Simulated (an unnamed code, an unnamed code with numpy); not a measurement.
## GaAs: gap against imposed strain, fitted and tested on a withheld row

System: GaAs, 1 Ga and 1 As in the cell. From the study “GaAs under biaxial strain, [111] free”.

Method: DFT r2SCAN, spin-orbit coupling, plane waves, PAW; PAW set soft_1 (unnamed code). Settings shared by all rows: cutoff 500 eV, 6×6×6 k-mesh. Under compression the gap changes by +66 meV for each per cent of compression (line through 5 points, worst residual 8 meV). Under tension the gap changes by -168 meV for each per cent of tension (line through 5 points, worst residual 1 meV). Semilocal functionals usually give gaps that are too small, and light masses that are too light along with them.

In-plane strain imposed, axis [111] free.

Computed values, one withheld:

| imposed strain | gap (eV) |
| --- | --- |
| -0.02 | 0.9973 |
| -0.015 | 0.9752 |
| -0.01 | 0.9462 |
| -0.005 | ? |
| 0 | 0.8659 |
| 0.005 | 0.7826 |
| 0.01 | 0.6976 |
| 0.015 | 0.6130 |
| 0.02 | 0.5318 |

What gap should the row at imposed strain = -0.005 hold? Fit a suitable law to the other rows.

**Law.** Strain of this kind splits degenerate edges, and another branch bounds the gap on each side of zero, so two straight lines meet in a kink at x = 0, where x is the imposed strain. In symbols, E_g = c0 + c1 min(x, 0) + c2 max(x, 0), with gap in eV.

**Fit.** Least squares on 8 rows gives c0 = 0.869109, c1 = -6.7946 and c2 = -16.9806.

| imposed strain | computed | fit | computed − fit |
| --- | --- | --- | --- |
| -0.02 | 0.9973 | 1.00500 | -0.00770 |
| -0.015 | 0.9752 | 0.97103 | 0.00417 |
| -0.01 | 0.9462 | 0.93705 | 0.00915 |
| 0 | 0.8659 | 0.86911 | -0.00321 |
| 0.005 | 0.7826 | 0.78421 | -0.00161 |
| 0.01 | 0.6976 | 0.69930 | -0.00170 |
| 0.015 | 0.6130 | 0.61440 | -0.00140 |
| 0.02 | 0.5318 | 0.52950 | 0.00230 |

The gap moves by 67.9 meV for each per cent of compression and by -170 meV for each per cent of tension.

**Prediction.** At imposed strain = -0.005 the law predicts 0.90308 eV. The computed value is 0.9085 eV, 0.00542 above the prediction (0.6 % of it). The row lies between fitted rows, so this is an interpolation. The miss is about equal to the rms residual of the fit, 0.00479.

Wall times in the study that this comes from, which may hold more runs than are used here (unnamed code, r2SCAN, spin-orbit, GaAs, 2 atoms, k-mesh 6×6×6, cutoff 500 eV), all on 4 threads of Intel Xeon at 2.50GHz (Skylake/Cascade Lake), shared host:

| run | dense mesh | runs | wall time |
| --- | --- | --- | --- |
| SCF | – | 2 | 15 to 23 s each |
| cell relaxation | – | 2 | 46 to 72 s each |
| SCF, dense-mesh levels and bands, from a saved state | 12×12×12 | 9 | 42 to 90 s each |
| SCF and states at listed k-points, from a saved state | – | 11 | 21 to 86 s each |
| relaxation of atoms | – | 13 | 60 s to 1.8 min each |

Each time is that of one step. Some steps read the files of earlier runs, which need not all be listed here.

[Hosts, paths, dates, database ids (printed as entryN), source tags and the programs' standing remarks are cut or masked in the printed files.]
